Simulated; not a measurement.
# Direct or indirect: AgI (P6_3mc)

```xyz
4
Lattice="4.5900 0.0000 0.0000 -2.2950 3.9751 0.0000 0.0000 0.0000 7.5200" Properties=species:S:1:pos:R:3 pbc="T T T"
I     0.0000    2.6500    3.7600
I     2.2950    1.3250    0.0000
Ag    0.0000    2.6500    0.9776
Ag    2.2950    1.3250    4.7376
```

Method: PBE, independent particles, without spin-orbit coupling, line width 0.15 eV (Gaussian). The band structure gives a fundamental gap of 1.38 eV. The spectrum of vertical transitions near the edge:

```
E (eV)  Im ε, E ∥ xy  Im ε, E ∥ z
  0.90          0.00         0.00
  1.02          0.00         0.00
  1.14          0.00         0.00
  1.26          0.06         0.04
  1.38          0.26         0.20
  1.50          0.56         0.53
  1.62          0.78         0.81
  1.74          0.91         0.98
  1.86          0.98         1.08
  1.98          1.03         1.16
  2.10          1.07         1.21
  2.22          1.11         1.26
  2.34          1.14         1.31
  2.46          1.18         1.36
  2.58          1.23         1.41
  2.70          1.28         1.46
```

Problem. Is the gap direct or indirect, and about where do vertical transitions set in?

Solution. Direct: the band path has its least direct gap at the fundamental one, 1.38 eV, and the curves rise from there. Lines are broadened by 0.15 eV, which spreads the edge.

Run times and hardware (PBE, AgI, 4 atoms, k-mesh 6×6×3, cutoff 420 eV), all on 4 threads of Arm Neoverse V2, shared host:

| run | dense mesh | wall time |
| --- | --- | --- |
| SCF and bands | – | 4.9 s |
| SCF and optical response | 9×9×5 | 66 s |

[Logs are printed without paths, hosts, clocks, repeated set-up lines and the standing remarks that a program may print on its own settings, such as how far it seeks lower states.]
